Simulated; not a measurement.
# Monolayer ScCl: surface electronic structure, part 2 of 4

Wanted: the bands by layer, the work function or ionisation potential, and valence spectra of monolayer ScCl.

DFT, PBEsol, plane-wave PAW, default files, scalar-relativistic.

So far, work function, upper face (eV): step 2 (relaxing the atoms) 4.52.

**3. Bands by layer**

The main run: bands along the zone's path, the projected DOS and the planar potential.

Input file input.yaml:

```yaml
crystal:
  lattice:
    - [3.4079941362, 0.0, 0.0]
    - [-1.7039970681, 2.9514094979, 0.0]
    - [0.0, 0.0, 20.801412]
  atoms:
    - { symbol: Cl, position: [0.3333333333, 0.6666666667, 0.6373026022] }
    - { symbol: Sc, position: [0.0, 0.0, 0.5602615505] }
    - { symbol: Sc, position: [0.6666666667, 0.3333333333, 0.4397384495] }
    - { symbol: Cl, position: [0.3333333333, 0.6666666667, 0.3626973978] }
kpoints:
  mp_grid: { grid: [12, 12, 1] }
scf:
  occupations: { method: fermi_dirac, width: 0.02 }
  n_extra_bands: 8
hamiltonian:
  xc: pbesol
  pseudopotentials: { kind: paw }
output:
  forces: true
  write_potential: true
  volumetric_format: []
  efg: { contact_densities: true }
  dos:
    projected: true
    de: 0.05
    e_range: [-30, 12]
    method: { smearing: { sigma: 0.12, scheme: gaussian } }
  eigenstates:
    kpoints:
      - [0.33333333, 0.33333333, 0.0]
      - [0.31666667, 0.31666667, 0.0]
      - [0.3, 0.3, 0.0]
      - [0.28333333, 0.28333333, 0.0]
      - [0.26666667, 0.26666667, 0.0]
      - [0.25, 0.25, 0.0]
      # [... 40 more points ...]
      - [0.36666667, 0.26666667, 0.0]
      - [0.35, 0.3, 0.0]
    e_range: [-8.0, 6.0]
    unfold:
      supercell_matrix: [[1, 0, 0], [0, 1, 0], [0, 0, 1]]
      layers:
        axis: 3
        edges: [0.168258, 0.430276, 0.569724, 0.570205, 0.831742]
```

On the command line:

```console
dft run input.yaml --threads 2 --pin off --max-ram 4096MiB --backend cpu --events-out ev --progress --plain --runs-dir out
```

Numbers of over 12 decimals in the logs are rounded to 6 here.

The log of the run:

```text
[...]
Crystal: 4 atoms, lattice volume = 209.229 Å³
Basis set: ecut = 420 eV, 4089 PW (Γ), exchange–correlation on 48×48×288 points (8 copies of the dense FFT grid, shifted against one another)
Bands: 26, of which v1, the nominal top of the filled ones, is band 18 counted from 1 (17 counted from 0)
Symmetry: 12 space group operations
[...]
k-points: 19 of 144
[...]
SCF iter   1: F=—  HF=-6350.067918 eV  |F-HF|=—  |Δ(HF+E_count)|=         —  Δρ=2.87e-3  dr2=2.03e-2  ethr=1.77e-3  ⟨swp⟩=6.8  Hψ=2417  notcnv=0
[...]
SCF iter   9: F=-6350.065507 eV  HF=-6350.065507 eV  |F-HF|=2.05e-7  |Δ(HF+E_count)|=   9.41e-7  Δρ=3.14e-6  dr2=1.06e-8  ethr=2.78e-10  ⟨swp⟩=14.9  Hψ=3511  notcnv=0
SCF 1 converged in 9 iterations: F = -6350.065507 eV  dr2 = 1.06e-8
[...]
NSCF: frozen V_eff on 48 k-points
WARN: The input density's exchange-correlation potential varies sharply where the density is thin. Do not read a vacuum level from v_tot or v_xc, or from such a field of the output density. On a cell that repeats whose density bears no net charge and no dipole along the vacuum's axis use v_es (v_loc + v_h of the components); under efield.dipole_correction with no amplitude use v_es + v_field, which holds any external [...]
SCF converged after 9 iterations
Free energy (F): -6350.065507 eV
[...]
Internal energy: -6350.049093 eV  (E = F + TS)
E sigma→0 (E₀):  -6350.057300 eV
Entropy (-TS):   -0.016414 eV (-4.104 meV/atom)
Fermi energy:    0.770481 eV
[...]
--- Forces (eV/Å), atoms counted from 1 ---
  atom   1  Cl     0.00000000     0.00000000     0.07227239
  atom   2  Sc    -0.00000000    -0.00000000     0.04727074
  atom   3  Sc     0.00000000     0.00000000    -0.04727074
  atom   4  Cl     0.00000000    -0.00000000    -0.07227239
  max |Σ_I F_I| component: 2.08e-17 eV/Å
--- PAW observables at the nuclei: V_zz in 10²¹ V/m², potentials from the cell's mean, atoms counted from 1 ---
  atom   1  Cl V_zz =    +0.782178   η = 0.0000   by run symmetry: allowed
            electrostatic potential = -1768.052815 V   contact ρ = 24017.719094 e/Å³
  atom   2  Sc V_zz =    -1.784930   η = 0.0000   by run symmetry: allowed
            electrostatic potential = -2359.587966 V   contact ρ = 48427.128323 e/Å³
  atom   3  Sc V_zz =    -1.784930   η = 0.0000   by run symmetry: allowed
            electrostatic potential = -2359.587966 V   contact ρ = 48427.128323 e/Å³
  atom   4  Cl V_zz =    +0.782178   η = 0.0000   by run symmetry: allowed
            electrostatic potential = -1768.052815 V   contact ρ = 24017.719094 e/Å³
--- Band table (eV; the first three rows and the last of 19) ---
  k-point 0: bands = [... 14 lower, -3.0059, -3.0059, -1.1546, 0.8347, 2.2846, 2.2846, 2.3739, 2.8296, ... 4 higher]
  k-point 1: bands = [... 14 lower, -3.0762, -3.0447, -1.0584, 0.8421, 2.1096, 2.3049, 2.4286, 2.7889, ... 4 higher]
  k-point 2: bands = [... 14 lower, -3.1810, -3.1505, -0.8827, 0.8266, 1.7430, 2.4005, 2.4053, 2.8292, ... 4 higher]
  k-point 18: bands = [... 14 lower, -4.1477, -4.1082, 0.3946, 0.7317, 0.7317, 3.0460, 3.0460, 3.2798, ... 4 higher]
```

The job ended after 8.3 s (2 threads of Arm Neoverse V2, shared host; peak memory 0.52 GiB).

Numbers from this step:

```yaml
free_energy: -6350.0655 eV
energy_at_zero_smearing: -6350.0573 eV
smearing_term_ts: 0.01641 eV
fermi_energy: 0.7705 eV
zero_of_energy: Fermi level
share_of_occupied_states_in_no_projected_shell: 0.0105 of the occupied states in the window
dos_at_the_fermi_level: 9.195 states/eV/cell
work_function_upper_face: 4.503 eV
work_function_lower_face: 4.503 eV
```

A(k,E), total over k along the path and E. Zero: Fermi level.

Values in eV⁻¹, 12 rows by 16 columns, each cell a mean:
```
2.5 3.2 3.3 4.0 4.5 4.8 4.9 5.2 4.6 2.6 1.3 1.2 1.0 1.1 1.7 2.4
0.1 0.1 0.2 0.3 1.1 2.1 2.6 2.4 1.7 1.4 1.2 1.2 1.2 1.0 0.5 0.1
1.7 1.7 1.8 1.9 1.5 1.2 1.2 1.2 1.3 1.7 1.9 1.3 0.7 0.9 1.3 1.7
1.6 1.4 0.8 0.3 0.2 0.1 0.1 0.1 0.1 0.2 0.5 2.1 2.9 2.6 2.1 1.6
0.1 0.1 0.6 1.2 1.1 0.7 0.2 0.4 1.0 1.1 1.1 0.4 0.1 0.1 0.1 0.1
0.0 0.0 0.0 0.1 0.1 0.5 1.1 0.8 0.2 0.1 0.0 0.0 0.0 0.0 0.0 0.0
0.0 0.0 0.0 0.0 0.1 0.1 0.2 0.2 0.1 0.1 0.1 0.0 0.0 0.0 0.0 0.0
0.1 0.1 0.1 1.4 2.3 3.9 4.2 4.2 2.8 2.2 2.1 1.6 1.1 0.3 0.1 0.1
2.3 3.6 4.0 2.1 2.2 0.6 0.1 0.2 1.7 1.6 1.5 2.6 3.6 4.0 3.7 2.3
4.2 2.4 2.5 3.4 2.3 2.1 1.9 2.0 2.2 3.1 2.9 0.5 0.2 0.3 1.1 4.3
0.3 0.6 0.2 0.1 0.1 0.1 0.3 0.2 0.1 0.1 0.4 2.0 2.2 2.1 1.9 0.4
0.0 0.0 0.0 0.0 0.0 0.0 0.0 0.0 0.0 0.0 0.0 0.0 0.1 0.1 0.0 0.0
```
Columns: k along the path (Å⁻¹) from 0 to 2.91; rows upwards: E (eV) from -7.7 to 2.38.

A(k,E), top over k along the path and E. Zero: Fermi level.

Values in eV⁻¹, 12 rows by 16 columns, each cell a mean:
```
0.56 0.66 0.66 0.77 0.84 0.93 0.98 1.01 0.86 0.45 0.23 0.23 0.20 0.22 0.37 0.53
0.02 0.02 0.03 0.05 0.20 0.35 0.44 0.40 0.30 0.28 0.26 0.26 0.25 0.23 0.11 0.02
0.19 0.23 0.27 0.30 0.27 0.22 0.23 0.22 0.23 0.29 0.30 0.19 0.11 0.13 0.18 0.19
0.18 0.15 0.10 0.04 0.03 0.03 0.03 0.03 0.03 0.04 0.09 0.29 0.39 0.33 0.24 0.17
0.01 0.01 0.07 0.14 0.14 0.11 0.04 0.07 0.14 0.13 0.12 0.04 0.01 0.01 0.01 0.01
0.01 0.01 0.01 0.01 0.02 0.08 0.17 0.12 0.04 0.02 0.01 0.01 0.01 0.01 0.01 0.01
0.01 0.01 0.01 0.02 0.03 0.06 0.09 0.07 0.04 0.03 0.02 0.02 0.02 0.02 0.01 0.01
0.03 0.03 0.07 0.66 1.10 1.83 2.00 1.99 1.34 1.07 1.00 0.78 0.54 0.16 0.04 0.03
1.06 1.68 1.88 0.98 1.04 0.29 0.06 0.08 0.79 0.76 0.67 1.20 1.65 1.86 1.75 1.08
2.04 1.16 1.20 1.58 0.99 0.89 0.81 0.85 0.94 1.38 1.33 0.23 0.11 0.12 0.51 2.06
0.14 0.30 0.11 0.03 0.03 0.06 0.13 0.09 0.04 0.03 0.20 0.96 1.05 1.02 0.92 0.17
0.02 0.02 0.01 0.01 0.01 0.01 0.01 0.01 0.01 0.01 0.01 0.02 0.03 0.03 0.02 0.02
```
Columns: k along the path (Å⁻¹) from 0 to 2.91; rows upwards: E (eV) from -7.7 to 2.38.

A(k,E), middle over k along the path and E. Zero: Fermi level.

Values in eV⁻¹, 12 rows by 16 columns, each cell a mean:
```
1.41 1.84 1.97 2.42 2.77 2.91 2.96 3.10 2.85 1.63 0.82 0.75 0.62 0.64 0.96 1.33
0.06 0.07 0.09 0.16 0.75 1.35 1.73 1.56 1.10 0.81 0.68 0.65 0.64 0.57 0.29 0.06
1.26 1.28 1.28 1.28 1.00 0.71 0.71 0.70 0.80 1.12 1.25 0.92 0.50 0.61 0.99 1.27
1.23 1.11 0.62 0.19 0.10 0.08 0.08 0.08 0.09 0.15 0.36 1.48 2.11 1.92 1.57 1.20
0.04 0.06 0.50 0.91 0.78 0.50 0.14 0.30 0.69 0.82 0.90 0.28 0.05 0.04 0.04 0.03
0.01 0.01 0.02 0.03 0.06 0.33 0.77 0.52 0.14 0.04 0.02 0.02 0.01 0.01 0.01 0.01
0.01 0.01 0.01 0.01 0.01 0.02 0.02 0.02 0.02 0.01 0.01 0.01 0.01 0.01 0.01 0.01
0.01 0.01 0.01 0.06 0.11 0.20 0.21 0.22 0.14 0.09 0.08 0.06 0.04 0.02 0.01 0.01
0.19 0.24 0.26 0.13 0.13 0.04 0.01 0.02 0.10 0.10 0.13 0.21 0.27 0.27 0.24 0.19
0.15 0.09 0.13 0.28 0.31 0.33 0.31 0.33 0.32 0.31 0.20 0.03 0.02 0.02 0.04 0.15
0.01 0.02 0.01 0.01 0.01 0.03 0.07 0.04 0.02 0.01 0.02 0.08 0.08 0.08 0.07 0.02
0.00 0.00 0.00 0.00 0.00 0.00 0.00 0.00 0.00 0.00 0.00 0.00 0.00 0.00 0.00 0.00
```
Columns: k along the path (Å⁻¹) from 0 to 2.91; rows upwards: E (eV) from -7.7 to 2.38.

Peaks of A(k,E) at the labelled points: for each region the eleven nearest the zero at most, each over 6 % of that point's highest, and the highest may be left out; weight and spread sum the levels within three half widths or 0.3 eV, so near peaks share levels. Peaks of the spectral function, the first 40 of 61 rows:

```csv
point,weight on,E (eV),A (1/eV),weight near the peak,rms spread of levels (eV)
K,total,-5.86,12.91,4,0.147
K,total,-5.58,12.9,4,0.147
K,total,-4.9,11.12,2,0.02
K,total,-0.38,6.606,1,0
K,total,-0.04,12.88,2,0
K,total,2.28,13,3,0.11
K,top,-5.86,6.195,1.934,0.147
K,top,-5.58,6.275,1.934,0.147
K,top,-4.9,5.081,0.914,0.02
K,top,-0.38,0.726,0.109,0
K,top,-0.04,1.452,0.225,0
K,top,2.28,2.942,0.618,0.103
K,middle,-4.9,0.941,0.169,0.02
K,middle,-0.38,5.123,0.776,0
K,middle,-0.04,9.906,1.539,0
K,middle,2.28,7.031,1.743,0.114
Γ,total,-6.02,6.537,1,0
Γ,total,-5.7,6.373,1,0
Γ,total,-3.8,22.9,4,0.015
Γ,total,-1.92,6.333,1,0
Γ,total,0.06,6.366,1,0
Γ,total,1.52,14.41,3,0.042
Γ,total,2.06,13.31,4,0.141
Γ,total,2.34,13.2,4,0.141
Γ,top,-6.02,2.541,0.387,0
Γ,top,-5.7,2.817,0.443,0
Γ,top,-3.8,10.87,1.9,0.015
Γ,top,-1.92,0.904,0.142,0
Γ,top,0.06,1.266,0.199,0
Γ,top,1.52,2.39,0.535,0.044
Γ,top,1.6,1.93,0.535,0.044
Γ,top,2.06,2.145,0.788,0.138
Γ,top,2.34,3.076,0.788,0.138
Γ,middle,-6.02,1.439,0.223,0
Γ,middle,-5.7,0.724,0.111,0
Γ,middle,-3.8,1.137,0.196,0.015
Γ,middle,-1.92,4.522,0.716,0
Γ,middle,0.06,3.805,0.598,0
Γ,middle,1.52,9.519,1.91,0.041
Γ,middle,2.06,8.91,2.395,0.14
```

The DOS has structure finer than the step of the table below, so its rows give means over 1 eV, whole bins alone (the curve runs from -30.0 to 2.83 eV). Peaks (eV: height): total -28.0: 35.3, -16.4: 8.71, -5.0: 10.3, -0.1: 9.38; Cl 3p -6.1: 4.22, -5.0: 8.97, -4.4: 4.60; Sc 3d -0.1: 7.90, 1.6: 4.10, 2.1: 6.47, 2.7: 4.53; Sc 4s -16.8: 0.356, -1.3: 0.637, -1.0: 0.567, -0.1: 0.426; Sc 4p* -5.0: 0.123, -0.1: 0.666, 2.1: 0.218.

* holds the states left over by the projection beside any projected weight of its own. The DOS by E, zero at the Fermi level; means over each step; values in states/eV/cell:

```
E (eV)    total    Cl 3p    Sc 3d    Sc 4s  Sc 4p*    Cl 3s    Sc 3p
   -29  0.00127        0        0   4.3e-6       0        0  0.00125
   -28     12.0   0.0473   0.0253   0.0283       0   0.0222     11.9
   -27   6.7e-5        0        0        0       0        0   6.7e-5
   -26        0        0        0        0       0        0        0
   -25        0        0        0        0       0        0        0
   -24        0        0        0        0       0        0        0
   -23        0        0        0        0       0        0        0
   -22        0        0        0        0       0        0        0
   -21        0        0        0        0       0        0        0
   -20        0        0        0        0       0        0        0
   -19        0        0        0        0       0        0        0
   -18        0        0        0        0       0        0        0
   -17     2.03  0.00828   0.0590    0.157  0.0182     1.79        0
   -16     1.97  0.00626   0.0951   0.0376  0.0151     1.82        0
   -15        0        0        0        0       0        0        0
   -14        0        0        0        0       0        0        0
   -13        0        0        0        0       0        0        0
   -12        0        0        0        0       0        0        0
   -11        0        0        0        0       0        0        0
   -10        0        0        0        0       0        0        0
    -9        0        0        0        0       0        0        0
    -8        0        0        0        0       0        0        0
    -7   0.0698   0.0602  0.00515  0.00357  8.7e-4   3.8e-5        0
    -6     3.51     2.96    0.275    0.213  0.0399   0.0249        0
    -5     5.65     4.90    0.454    0.174  0.0647   0.0637        0
    -4     2.76     2.45    0.271   0.0145  0.0222  0.00278        0
    -3   4.1e-4   3.7e-4   4.4e-5        0  2.3e-6        0        0
    -2    0.383   0.0966   0.0416    0.200  0.0324   0.0129        0
    -1     1.39    0.157    0.666    0.466  0.0967  0.00557        0
     0     3.68    0.162     3.08    0.174   0.251   0.0119        0
     1     1.45   0.0335     1.35   0.0129  0.0494  0.00504        0
     2     4.97    0.289     4.49   0.0231   0.149   0.0137        0
```

Simulated valence spectra by photon energy, shown to 13 eV, since a deeper line would dwarf them at some energies; the 100 % can be that line's tail at the edge; this run's widths, added to any smearing of the DOS itself: Gaussian 0.45 eV, Lorentzian 0.2 eV. Table of intensity by binding energy, zero at the Fermi level; values in % of the maximum within 13 eV:

```
binding energy (eV)  150 eV  1253.6 eV  1486.7 eV  5950 eV
                 -1    1.30      0.537      0.538    0.825
                  0    39.7       9.45       9.06     12.2
                  1    15.5       9.21       9.83     25.0
                  2    3.87       4.74       5.14     12.9
                  3    2.69       2.55       2.55     2.76
                  4    46.5       43.9       43.5     35.8
                  5    98.8       98.5       98.5     97.6
                  6    56.7       56.7       56.7     57.4
                  7    4.06       4.09       4.09     4.21
                  8    1.02       1.10       1.12     1.41
                  9   0.549      0.665      0.689     1.06
                 10   0.378      0.534      0.565     1.06
                 11   0.308      0.520      0.563     1.26
                 12   0.291      0.597      0.661     1.70
```

Maxima picked by a test of local sharpness, so broad peaks and shoulders can be missing; peaks within 0.45 eV of a curve's cut are left out. Valence peaks, by row:

| photon energy (eV) | binding energy (eV) | height (% of the maximum within 13 eV) | main shell | its share (%) |
| --- | --- | --- | --- | --- |
| 150 | 28.05 | 428.5 | Sc 3p | 99.49 |
| 150 | 16.5 | 72.06 | Cl 3s | 94.2 |
| 150 | 5.05 | 100 | Cl 3p | 89.22 |
| 150 | 0.15 | 45.47 | Sc 3d | 92.94 |
| 1254 | 28.05 | 1021 | Sc 3p | 99.68 |
| 1254 | 16.5 | 253.1 | Cl 3s | 98.89 |
| 1254 | 5.05 | 100 | Cl 3p | 92.07 |
| 1254 | 1.4 | 10.45 | Sc 4s | 45.55 |
| 1254 | 0.15 | 11.07 | Sc 3d | 51.74 |
| 1487 | 28.05 | 1057 | Sc 3p | 99.65 |
| 1487 | 16.5 | 295.9 | Cl 3s | 98.96 |
| 1487 | 5.05 | 100 | Cl 3p | 91.1 |
| 1487 | 1.45 | 11.36 | Sc 4s | 49.13 |
| 1487 | 0.15 | 10.67 | Sc 3d | 45.83 |
| 5950 | 28.05 | 1109 | Sc 3p | 99.11 |
| 5950 | 16.5 | 1023 | Cl 3s | 99.1 |
| 5950 | 5.1 | 100 | Cl 3p | 70.84 |
| 5950 | 1.45 | 30.33 | Sc 4s | 76.03 |

From the Fermi level. The planar mean, electrostatic potential by z:

```csv
z (Å),"planar mean, electrostatic potential (eV)"
0.0,4.50
0.5,4.50
1.0,4.50
1.5,4.50
2.0,4.50
2.5,4.50
3.0,4.50
3.5,4.50
4.0,4.50
4.5,4.50
5.0,4.49
5.5,4.46
6.0,4.27
6.5,3.23
7.0,-2.41
7.5,-8.18
8.0,-6.36
8.5,-5.63
9.0,-11.7
9.5,-8.74
10.0,-1.06
10.5,0.951
11.0,-3.63
11.5,-11.4
12.0,-9.64
12.5,-4.69
13.0,-7.85
13.5,-6.69
14.0,0.731
14.5,3.85
15.0,4.39
15.5,4.48
16.0,4.50
16.5,4.50
17.0,4.50
17.5,4.50
18.0,4.50
18.5,4.50
19.0,4.50
19.5,4.50
20.0,4.50
20.5,4.50
```

The intensity has structure finer than the step of the table below, so its rows give means over 1 eV, whole bins alone (the curve runs from -30.0 to 1.43 eV). Peaks (eV: height): Cl K-beta -5.1: 99.9; Cl K-beta, E along x -4.5: 88.0; Cl K-beta, E along y -4.5: 88.0; Cl K-beta, E along z -5.2: 149; Cl L2,3 -16.5: 99.4.

Shapes are the site's partial DOS without matrix elements, which overweights lines from ligand s bands. Table of intensity by emission energy less the core level's binding energy, zero at the Fermi level; means over each step; values in % of the unpolarised maximum:

```
emission energy less the core level's binding energy (eV)  Cl K-beta  Cl K-beta, E along x  Cl K-beta, E along y  Cl K-beta, E along z  Cl L2,3  Sc L-alpha
                                                      -29      0.282                 0.252                 0.252                 0.340    0.109       0.226
                                                      -28      0.710                 0.666                 0.666                 0.797    0.516        1.03
                                                      -27      0.245                 0.243                 0.243                 0.249   0.0592       0.151
                                                      -26      0.101                0.0999                0.0999                 0.104   0.0193      0.0256
                                                      -25     0.0876                0.0868                0.0868                0.0890   0.0221      0.0200
                                                      -24     0.0891                0.0886                0.0886                0.0900   0.0277      0.0198
                                                      -23     0.0957                0.0953                0.0953                0.0963   0.0367      0.0217
                                                      -22      0.105                 0.105                 0.105                 0.106   0.0514      0.0251
                                                      -21      0.118                 0.118                 0.118                 0.119   0.0777      0.0310
                                                      -20      0.135                 0.135                 0.135                 0.135    0.132      0.0419
                                                      -19      0.158                 0.157                 0.157                 0.159    0.281      0.0685
                                                      -18      0.202                 0.201                 0.201                 0.203     2.01       0.230
                                                      -17      0.360                 0.351                 0.351                 0.378     53.4        3.82
                                                      -16      0.383                 0.361                 0.361                 0.427     49.1        4.29
                                                      -15      0.319                 0.316                 0.316                 0.326     1.43       0.270
                                                      -14      0.375                 0.375                 0.375                 0.374    0.265      0.0944
                                                      -13      0.473                 0.475                 0.475                 0.469    0.128      0.0783
                                                      -12      0.623                 0.627                 0.627                 0.615   0.0762      0.0826
                                                      -11      0.864                 0.873                 0.873                 0.846   0.0512      0.0988
                                                      -10       1.29                  1.31                  1.31                  1.24   0.0374       0.130
                                                       -9       2.16                  2.23                  2.23                  2.01   0.0297       0.193
                                                       -8       4.62                  4.98                  4.98                  3.89   0.0270       0.364
                                                       -7       19.2                  23.0                  23.0                  11.7   0.0703        2.72
                                                       -6       65.5                  65.5                  65.5                  65.3    0.829        14.5
                                                       -5       95.1                  78.3                  78.3                   129     1.61        23.4
                                                       -4       56.5                  67.5                  67.5                  34.5    0.235        14.2
                                                       -3       13.3                  16.2                  16.2                  7.61   0.0351        2.36
                                                       -2       5.91                  5.53                  5.53                  6.66    0.315        6.57
                                                       -1       5.15                  4.68                  4.68                  6.04    0.249        43.3
                                                        0       3.14                  2.73                  2.73                  3.75    0.165        76.7
```

(Part 2 of 4 ends here.)

[Logs are printed without paths, hosts, clocks, repeated set-up lines and the standing remarks that a program may print on its own settings, such as how far it seeks lower states.]

[Hosts, paths, dates, database ids (printed as entryN), source tags and the programs' standing remarks are cut or masked in the printed files.]

[Maps of the electrostatic potential energy from the program leave out the sawtooth potential of an applied field or a dipole correction, so their vacuum need not be flat; work functions include it.]
